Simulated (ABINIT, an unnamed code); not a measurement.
# TePb (Fm-3m): Bethe-Salpeter spectra with ABINIT, part 2 of 3

Wanted: excitons and ε₂ of TePb (Fm-3m), with cost.

ABINIT 10.8.3 and the unnamed code; PBE and many-body steps on it, plane waves. Known limits of the many-body steps: not at the basis limit; model gap, bands may invert with spin-orbit coupling; mesh may overstate the screening; no spin-orbit coupling; coarse k mesh; bindings not settled in the k mesh.

So far. Step 5 (Excitons): The lowest state lies at 0.861 eV, 0.046 eV under the direct gap. Step 6 (Triplet (no exchange term)): The lowest triplet lies at 0.839 eV; without spin-orbit coupling triplets are dark, so no spectrum is read.

**7. Beyond Tamm-Dancoff**

Level of this step: Bethe-Salpeter equation on PBE with a scissors shift, plane waves, norm-conserving pseudopotentials (ABINIT).

run.abi reads:

```
acell 3*1.0 Angstrom
rprim 
  -0.000000000000 3.231000000000 3.231000000000
  3.231000000000 0.000000000000 3.231000000000
  3.231000000000 3.231000000000 0.000000000000
ntypat 2
znucl 52 82
natom 2
typat 1 2
xred 
  0.500000000000 0.500000000000 0.500000000000
  0.000000000000 0.000000000000 0.000000000000
pp_dirpath "pseudos"
pseudos "Te.upf, Pb.upf"
ecut 39
ngkpt 4 4 4
nshiftk 1
shiftk 0 0 0
kptopt 1
chksymbreak 0
istwfk *1
occopt 1
irdwfk 1
optdriver 99
bs_calctype 1
mbpt_sciss 0.168 eV
bs_loband 21
nband 26
bs_exchange_term 1
bs_coulomb_term 11
bs_coupling 1
bs_algorithm 1
bs_freq_mesh 0 5 0.05 eV
zcut 0.15 eV
ecuteps 4
ecutwfn 19.5
inclvkb 2
irdscr 1
indata_prefix "in"
outdata_prefix "out"
tmpdata_prefix "tmp"
```

Run with:

```console
OMP_NUM_THREADS=1 mpirun -n 8 abinit run.abi > log
```

Numbers of over 12 decimals in the logs are rounded to 6 here.

Output:

```text
.Version 10.8.3 of ABINIT. v10.8.2 released Aug 2026.

 Symmetries : space group Fm -3 m (#225); Bravais cF (face-center cubic)
[... echo of the input left out ...]
== DATASET  1 ==================================================================
-   mpi_nproc: 8, omp_nthreads: 1 (-1 if OMP is not activated)

--- !DatasetInfo
iteration_state: {dtset: 1, }
dimensions: {natom: 2, nkpt: 8, mband: 26, nsppol: 1, nspinor: 1, nspden: 1, mpw: 1893, }
cutoff_energies: {ecut:  19.5, pawecutdg:  -1.0, }
electrons: {nelect:   4.60000000E+01, charge:   0.00000000E+00, occopt:   1.00000000E+00, tsmear:   1.00000000E-02, }

 Exciton: Calculation of dielectric properties by solving the Bethe-Salpeter equation
 in frequency domain and reciprocal space on a transitions basis set.
 Based on a program developed by L. Reining, V. Olevano, F. Sottile,
 S. Albrecht, and G. Onida. Incorporated in ABINIT by M. Giantomassi.

.Using double precision arithmetic ; gwpc =  8

[... cell and pseudopotentials left out ...]
--------------------------------------------------------------------------------

 ==== K-mesh for the wavefunctions ====
 Number of points in the irreducible wedge :     8
[... list of points left out ...]
 Together with 48 symmetry operations and time-reversal symmetry
 yields    64 points in the full Brillouin Zone.

 ==== Q-mesh for the screening function ====
 Number of points in the irreducible wedge :     8
[... list of points left out ...]
 Together with 48 symmetry operations and time-reversal symmetry
 yields    64 points in the full Brillouin Zone.

 vcoul_init : cutoff-mode = AUXILIARY_FUNCTION
 q-points for optical limit:   1
     1)      0.000010    0.000020    0.000030
 setmesh: FFT mesh size selected  =    25x   25x   25
[...]
q = (  0.000000  1.122084  0.000000) [r.l.u.]
 q = (  0.000000  0.000000  1.122084) [r.l.u.]
 q = (  0.000000  0.971753  0.971753) [r.l.u.]
 q = (  0.971753  0.000000  0.971753) [r.l.u.]
 q = (  0.971753  0.971753  0.000000) [r.l.u.]
 Number of electrons calculated from density =   45.8229; Expected =   46.0000
 average of density, n =  0.100657
 r_s =    1.3336
 omega_plasma =   30.6040 [eV]

. Writing resonant excitonic Hamiltonian on file out_BSR; file size=   0.00 [Gb].
. Writing coupling excitonic Hamiltonian on file out_BSC; file size=   0.00 [Gb].
. Direct diagonalization of the full excitonic Hamiltonian, Matrix size= 1152
. Using LAPACK sequential version to solve FHv = ev with H positive definite.
 First excitonic eigenvalue:    0.86 [eV].
 Last  excitonic eigenvalue:   10.08 [eV].

 GW  direct gap       0.91  0.00 [eV]
 EXC direct gap       0.86  0.00 [eV]
 EXC binding energy   0.05  0.00 [eV]

 Excitonic eigenvalues up to the GW energy gap [eV]
577 (  0.86  0.00)
578 (  0.87  0.00)
579 (  0.87  0.00)
580 (  0.87  0.00)

 Macroscopic dielectric function:
 omega [eV] <KS_RPA_nlf>  <GW_RPA_nlf>  <BSE>
   0.0000  39.5601   0.0000  35.8355   0.0000  37.7229  -0.0000
   0.0500  39.6051   0.2937  35.8666   0.1974  37.7606   0.2414
   0.1000  39.7408   0.5949  35.9604   0.3981  37.8744   0.4874
[...]
0.4000  42.7385   3.1885  37.9921   1.9209  40.3616   2.4214
   0.4500  43.6789   3.9648  38.6269   2.2952  41.1461   2.9230

 Writing KS-RPA macroscopic dielectric function without local fields to file: out_RPA_NLF_MDF
 Writing GW-RPA macroscopic dielectric function without local fields to file: out_GW_NLF_MDF
 Writing EXC Macroscopic dielectric function to file: out_EXC_MDF

== END DATASET(S) ==============================================================
================================================================================

 -outvars: echo values of variables after computation  --------
           etotal      0.0000000000E+00
            nband          26
             nkpt           8
          spgroup         225
 [... the other variables as echoed above ...]

 Calculation completed.
```

Hardware: 8 MPI ranks of Intel Xeon Platinum 8488C (Sapphire Rapids), shared host.

This step gave:

| Property | Result |
| --- | --- |
| direct gap of the transition levels | 0.9070 eV |
| transitions in the window | 576 |
| lowest state | 0.86 eV |
| binding of the lowest state below the direct gap | 0.04700 eV |
| Coulomb term of one mesh cell | 0.06513 eV |

The binding is 0.72 times the screened Coulomb term of one mesh cell (0.07 eV), so it is not shown settled.

The lowest state lies at 0.860 eV, 0.047 eV under the direct gap.

Mean over the three Cartesian directions of q; broadening 0.15 eV; transition window only. Limits: finite bands, cutoff and mesh; no spin-orbit coupling; exciton not shown settled in the k mesh. Table of ε₂ by photon energy; read off at these points:

| photon energy (eV) | BSE | no electron-hole interaction | Kohn-Sham, no shift |
| --- | --- | --- | --- |
| 0.00 | 0 | 0 | 0 |
| 0.20 | 1.02 | 0.824 | 1.25 |
| 0.40 | 2.42 | 1.92 | 3.19 |
| 0.60 | 5.29 | 3.97 | 8.21 |
| 0.80 | 13.9 | 9.92 | 14.4 |
| 1.00 | 16.6 | 14.3 | 18.5 |
| 1.20 | 31.8 | 21.3 | 53.7 |
| 1.30 | 56.4 | 36.4 | 67.6 |
| 1.40 | 73.0 | 62.1 | 49.4 |
| 1.45 | 64.9 | 68.4 | 43.1 |
| 1.60 | 45.1 | 44.9 | 47.2 |
| 1.70 | 51.1 | 42.9 | 41.2 |
| 1.80 | 44.5 | 47.4 | 32.8 |
| 2.00 | 36.3 | 32.7 | 52.4 |
| 2.10 | 50.5 | 41.2 | 58.4 |
| 2.20 | 56.6 | 56.4 | 51.9 |
| 2.25 | 55.1 | 58.6 | 46.7 |
| 2.40 | 41.7 | 48.5 | 40.1 |
| 2.60 | 25.8 | 37.8 | 23.2 |
| 2.80 | 20.6 | 22.9 | 25.6 |
| 3.00 | 16.8 | 24.4 | 14.9 |
| 3.20 | 11.0 | 14.1 | 11.3 |
| 3.40 | 8.43 | 10.8 | 8.26 |
| 3.60 | 5.55 | 7.80 | 8.60 |
| 3.80 | 6.53 | 8.74 | 5.40 |
| 4.00 | 3.83 | 5.02 | 4.59 |
| 4.20 | 2.77 | 4.32 | 2.35 |
| 4.40 | 1.52 | 2.14 | 1.48 |
| 4.60 | 1.13 | 1.43 | 1.21 |
| 4.80 | 1.02 | 1.21 | 1.23 |
| 5.00 | 1.13 | 1.28 | 1.75 |

**8. Dielectric constant by perturbation theory**

This step: unnamed code; DFT, PBE, linear response to an electric field, plane waves, PAW.

The response to a uniform field gives ε∞, a yardstick for the screening that GW builds on its mesh.

input.yaml reads:

```yaml
crystal:
  lattice:
    - [0.0, 3.231, 3.231]
    - [3.231, 0.0, 3.231]
    - [3.231, 3.231, 0.0]
  atoms:
    - { symbol: Te, position: [0.5, 0.5, 0.5] }
    - { symbol: Pb, position: [0.0, 0.0, 0.0] }
kpoints:
  mp_grid: { grid: [6, 6, 6] }
hamiltonian:
  xc: pbe
scf:
  occupations: { method: fixed }
dielectric: {}
```

Run with:

```console
dft run input.yaml --threads 8 --pin off --max-ram 14745MiB --backend cpu --events-out ev --progress --plain --runs-dir out
```

Output:

```text
Engine: dft, x86_64-unknown-linux-gnu
Pseudopotentials: kind: paw
Pseudopotential: Te, paw, valence charge 16, recommended cutoff 420 eV (normal), Te.paw
Pseudopotential: Pb, paw, valence charge 14, recommended cutoff 420 eV (normal), Pb.paw
Functional definition: PBE
  parameter kappa = 0.804
  parameter beta = 0.066725
  exchange = pbe_x(kappa = kappa, mu = beta*pi^2/3)
  correlation = pbe_c(beta = beta)
[...]
site 0:
        -5.82664   -0.00000   -0.00000
         0.00000   -5.82664    0.00000
         0.00000   -0.00000   -5.82664
    site 1:
         5.82664    0.00000    0.00000
        -0.00000    5.82664   -0.00000
        -0.00000    0.00000    5.82664
  Z* charge neutrality: 8.994e-3 e pre-enforcement
  solved inside a basis spanned on kpoints, on 10×10×10 k-points, its susceptibility summed on 14×14×14: ε∞ is read to err by 1.5e-1, Z* by 5.8e-2 e (field_mesh: kpoints solves on kpoints); Z* is corrected for what the basis lacks
[key lines of the parts left out:]
SCF converged after 8 iterations
Free energy (F): -18887.165166 eV
Fermi energy:    8.705619 eV
```

Wall time 12 s (8 threads); peak memory 0.85 GiB; 81 s of CPU time.

The field response gives a mean ε∞ of 28.52, which the model screening below takes as its input.

**9. Model screening**

This step: ABINIT 10.8.3; Bethe-Salpeter equation on PBE with a scissors shift, plane waves, norm-conserving pseudopotentials.

Changes to run.abi since step 7:

```diff
@@ -27,8 +27,8 @@
 bs_loband 21
-nband 26
+nband 27
 bs_exchange_term 1
-bs_coulomb_term 11
-bs_coupling 1
-bs_algorithm 1
-bs_freq_mesh 0 5 0.05 eV
+bs_coulomb_term 21
+bs_coupling 0
+bs_algorithm 2
+bs_freq_mesh 0 7 0.05 eV
 zcut 0.15 eV
@@ -37,3 +37,6 @@
 inclvkb 2
-irdscr 1
+mdf_epsinf 28.52
+irdden 1
+bs_haydock_niter 300
+bs_haydock_tol -0.02 0
 indata_prefix "in"
```

Run with:

```console
OMP_NUM_THREADS=1 mpirun -n 8 abinit run.abi > log
```

Output:

```text
.Version 10.8.3 of ABINIT. v10.8.2 released Aug 2026.

 Symmetries : space group Fm -3 m (#225); Bravais cF (face-center cubic)
[... echo of the input left out ...]
== DATASET  1 ==================================================================
-   mpi_nproc: 8, omp_nthreads: 1 (-1 if OMP is not activated)

--- !DatasetInfo
iteration_state: {dtset: 1, }
dimensions: {natom: 2, nkpt: 8, mband: 27, nsppol: 1, nspinor: 1, nspden: 1, mpw: 1893, }
cutoff_energies: {ecut:  19.5, pawecutdg:  -1.0, }
[...]
0.0500  40.0262   0.2938  36.2780   0.1975  38.4295   0.2433
   0.1000  40.1619   0.5951  36.3719   0.3984  38.5441   0.4916
[...]
0.4000  43.1610   3.1895  38.4047   1.9218  41.0503   2.4554
   0.4500  44.1017   3.9659  39.0399   2.2962  41.8408   2.9709

== END DATASET(S) ==============================================================
================================================================================

 -outvars: echo values of variables after computation  --------
           etotal      0.0000000000E+00
            nband          27
             nkpt           8
          spgroup         225
 [... the other variables as echoed above ...]

 Calculation completed.
```

Numbers from this step:

- direct gap of the transition levels: 0.9070 eV
- transitions in the window: 768
- Coulomb term of one mesh cell: 0.08807 eV

**10. Empty states on the mesh, 6×6×6 mesh, 37 bands**

This step: DFT, PBE, plane waves, norm-conserving pseudopotentials.

run.abi reads:

```
acell 3*1.0 Angstrom
rprim 
  -0.000000000000 3.231000000000 3.231000000000
  3.231000000000 0.000000000000 3.231000000000
  3.231000000000 3.231000000000 0.000000000000
ntypat 2
znucl 52 82
natom 2
typat 1 2
xred 
  0.500000000000 0.500000000000 0.500000000000
  0.000000000000 0.000000000000 0.000000000000
pp_dirpath "pseudos"
pseudos "Te.upf, Pb.upf"
ecut 39
ngkpt 6 6 6
nshiftk 1
shiftk 0.11 0.21 0.31
kptopt 3
chksymbreak 0
iscf -2
irdden 1
istwfk *1
nband 37
nbdbuf 4
tolwfr 1e-09
nstep 60
prtvol 0
indata_prefix "in"
outdata_prefix "out"
tmpdata_prefix "tmp"
```

Output:

```text
.Version 10.8.3 of ABINIT. v10.8.2 released Aug 2026.

 Symmetries : space group Fm -3 m (#225); Bravais cF (face-center cubic)
[... echo of the input left out ...]
== DATASET  1 ==================================================================
-   mpi_nproc: 8, omp_nthreads: 1 (-1 if OMP is not activated)

--- !DatasetInfo
iteration_state: {dtset: 1, }
dimensions: {natom: 2, nkpt: 216, mband: 37, nsppol: 1, nspinor: 1, nspden: 1, mpw: 5317, }
cutoff_energies: {ecut:  39.0, pawecutdg:  -1.0, }
[...]
-0.34877   -0.34876   -0.17541    0.05760    0.21522    0.21611    0.21891    0.40707
   0.41323    0.41545    0.47645    0.48163    0.48295    0.54290    0.54944    0.56386
   0.56969    0.92685    0.93275    0.93350    0.97527
 prteigrs : prtvol=0 or 1, do not print more k-points.

== END DATASET(S) ==============================================================
================================================================================

 -outvars: echo values of variables after computation  --------
            nband          37
             nkpt         216
          spgroup         225
 [... the other variables as echoed above ...]

 Calculation completed.
```

Numbers from this step:

```yaml
gap: 0.9385 eV
k_of_the_valence_top: -0.4817, -0.465, -0.4483
k_of_the_conduction_bottom: -0.4817, -0.465, -0.4483
least_direct_gap: 0.9385 eV
k_points_computed: 216
lowest_point_of_the_top_converged_band_above_the_valence_top: 8.377 eV
```

On this mesh the gap is 0.939 eV.

**11. Denser, shifted k mesh (6×6×6)**

This step: Bethe-Salpeter equation on PBE with a scissors shift, plane waves, norm-conserving pseudopotentials.

Changes to run.abi since step 10:

```diff
@@ -20,10 +20,23 @@
 chksymbreak 0
-iscf -2
+istwfk *1
+occopt 1
+irdwfk 1
+optdriver 99
+bs_calctype 1
+mbpt_sciss 0.168 eV
+bs_loband 21
+nband 27
+bs_exchange_term 1
+bs_coulomb_term 21
+bs_coupling 0
+bs_algorithm 2
+bs_freq_mesh 0 7 0.05 eV
+zcut 0.15 eV
+ecuteps 3
+ecutwfn 19.5
+inclvkb 2
+mdf_epsinf 28.52
 irdden 1
-istwfk *1
-nband 37
-nbdbuf 4
-tolwfr 1e-09
-nstep 60
-prtvol 0
+bs_haydock_niter 300
+bs_haydock_tol -0.02 0
 indata_prefix "in"
```

Output:

```text
.Version 10.8.3 of ABINIT. v10.8.2 released Aug 2026.

 Symmetries : space group Fm -3 m (#225); Bravais cF (face-center cubic)
[... echo of the input left out ...]
== DATASET  1 ==================================================================
-   mpi_nproc: 8, omp_nthreads: 1 (-1 if OMP is not activated)

--- !DatasetInfo
iteration_state: {dtset: 1, }
dimensions: {natom: 2, nkpt: 216, mband: 27, nsppol: 1, nspinor: 1, nspden: 1, mpw: 1892, }
cutoff_energies: {ecut:  19.5, pawecutdg:  -1.0, }
[...]
0.0500  28.4175   0.1140  26.3028   0.0863  27.7088   0.1025
   0.1000  28.4727   0.2293  26.3449   0.1733  27.7587   0.2061
[...]
0.4000  29.6390   1.0325  27.2245   0.7588  28.8059   0.9124
   0.4500  29.9928   1.2048  27.4877   0.8770  29.1211   1.0583

== END DATASET(S) ==============================================================
================================================================================

 -outvars: echo values of variables after computation  --------
           etotal      0.0000000000E+00
            nband          27
             nkpt         216
          spgroup         225
 [... the other variables as echoed above ...]

 Calculation completed.
```

This step gave:

```yaml
direct_gap_of_the_transition_levels: 1.107 eV
transitions_in_the_window: 2592
coulomb_term_of_one_mesh_cell: 0.05872 eV
```

Mean over the three Cartesian directions of q; broadening 0.15 eV; transition window only. Limits: finite bands, cutoff and mesh; no spin-orbit coupling; exciton not shown settled in the k mesh. The ε₂ by photon energy; read off at these points:

| photon energy (eV) | BSE | no electron-hole interaction | Kohn-Sham, no shift |
| --- | --- | --- | --- |
| 0.000 | 0 | 0 | 0 |
| 0.250 | 0.534 | 0.447 | 0.597 |
| 0.500 | 1.22 | 1.01 | 1.40 |
| 0.750 | 2.40 | 1.91 | 2.98 |
| 1.000 | 5.55 | 4.10 | 6.77 |
| 1.250 | 10.0 | 8.01 | 11.8 |
| 1.500 | 25.8 | 16.9 | 33.1 |
| 1.750 | 50.8 | 40.0 | 51.3 |
| 1.950 | 66.6 | 54.3 | 62.9 |
| 2.000 | 67.4 | 58.8 | 61.3 |
| 2.100 | 61.6 | 63.0 | 57.2 |
| 2.250 | 52.1 | 57.9 | 48.9 |
| 2.500 | 35.0 | 43.2 | 33.7 |
| 2.750 | 20.8 | 28.2 | 19.5 |
| 3.000 | 13.4 | 17.1 | 12.9 |
| 3.250 | 9.32 | 11.7 | 9.30 |
| 3.500 | 7.17 | 8.61 | 7.70 |
| 3.750 | 5.62 | 7.06 | 5.45 |
| 4.000 | 4.07 | 4.94 | 4.43 |
| 4.250 | 3.19 | 4.03 | 3.60 |
| 4.500 | 3.03 | 3.62 | 3.15 |
| 4.750 | 2.31 | 2.81 | 2.34 |
| 5.000 | 2.06 | 2.31 | 2.50 |
| 5.250 | 2.40 | 2.63 | 2.74 |
| 5.500 | 2.75 | 2.81 | 3.21 |
| 5.750 | 3.26 | 3.34 | 3.20 |
| 6.000 | 3.23 | 3.20 | 4.14 |
| 6.250 | 4.81 | 4.84 | 4.47 |
| 6.500 | 3.99 | 4.22 | 4.53 |
| 6.750 | 4.45 | 4.67 | 4.39 |

**12. Empty states on the mesh, 8×8×8 mesh, 37 bands**

This step: DFT, PBE, plane waves, norm-conserving pseudopotentials.

run.abi reads:

```
acell 3*1.0 Angstrom
rprim 
  -0.000000000000 3.231000000000 3.231000000000
  3.231000000000 0.000000000000 3.231000000000
  3.231000000000 3.231000000000 0.000000000000
ntypat 2
znucl 52 82
natom 2
typat 1 2
xred 
  0.500000000000 0.500000000000 0.500000000000
  0.000000000000 0.000000000000 0.000000000000
pp_dirpath "pseudos"
pseudos "Te.upf, Pb.upf"
ecut 39
ngkpt 8 8 8
nshiftk 1
shiftk 0.11 0.21 0.31
kptopt 3
chksymbreak 0
iscf -2
irdden 1
istwfk *1
nband 37
nbdbuf 4
tolwfr 1e-09
nstep 60
prtvol 0
indata_prefix "in"
outdata_prefix "out"
tmpdata_prefix "tmp"
```

Output:

```text
.Version 10.8.3 of ABINIT. v10.8.2 released Aug 2026.

 Symmetries : space group Fm -3 m (#225); Bravais cF (face-center cubic)
[... echo of the input left out ...]
== DATASET  1 ==================================================================
-   mpi_nproc: 8, omp_nthreads: 1 (-1 if OMP is not activated)

--- !DatasetInfo
iteration_state: {dtset: 1, }
dimensions: {natom: 2, nkpt: 512, mband: 37, nsppol: 1, nspinor: 1, nspden: 1, mpw: 5321, }
cutoff_energies: {ecut:  39.0, pawecutdg:  -1.0, }
[...]
-0.34877   -0.34877   -0.17568    0.05854    0.21565    0.21615    0.21774    0.41064
   0.41424    0.41551    0.47785    0.48086    0.48162    0.54025    0.54781    0.56302
   0.56626    0.93059    0.93391    0.93436    0.97798
 prteigrs : prtvol=0 or 1, do not print more k-points.

== END DATASET(S) ==============================================================
================================================================================

 -outvars: echo values of variables after computation  --------
            nband          37
             nkpt         512
          spgroup         225
 [... the other variables as echoed above ...]

 Calculation completed.
```

This step gave:

| Quantity | Value |
| --- | --- |
| gap | 0.8629 eV |
| k of the valence top | -0.4862, -0.4737, -0.4612 |
| k of the conduction bottom | -0.4862, -0.4737, -0.4612 |
| least direct gap | 0.8629 eV |
| k points computed | 512 |
| lowest point of the top converged band, above the valence top | 8.245 eV |

On this mesh the gap is 0.863 eV.

(Continued in part 3 of 3.)

[Paths, hosts, dates, memory and timing lines, banners, echoed tables and standing remarks are left out of the program output.]

[Logs are printed without paths, hosts, clocks, repeated set-up lines and the standing remarks that a program may print on its own settings, such as how far it seeks lower states.]

[Runs of the session that timed out or met a known fault of the program may be left out.]

[Hosts, paths, dates, database ids (printed as entryN), source tags and the programs' standing remarks are cut or masked in the printed files.]

[G0W0 gaps are taken among the corrected bands and points alone; a level outside them can change the order at an edge.]

[Where the unnamed code stands beside ABINIT at settings called matched, ABINIT's density can come from a denser mesh and the files from another edition; pairs whose starting gaps differed by over 0.03 eV were left out, so agreement reads better than it is.]
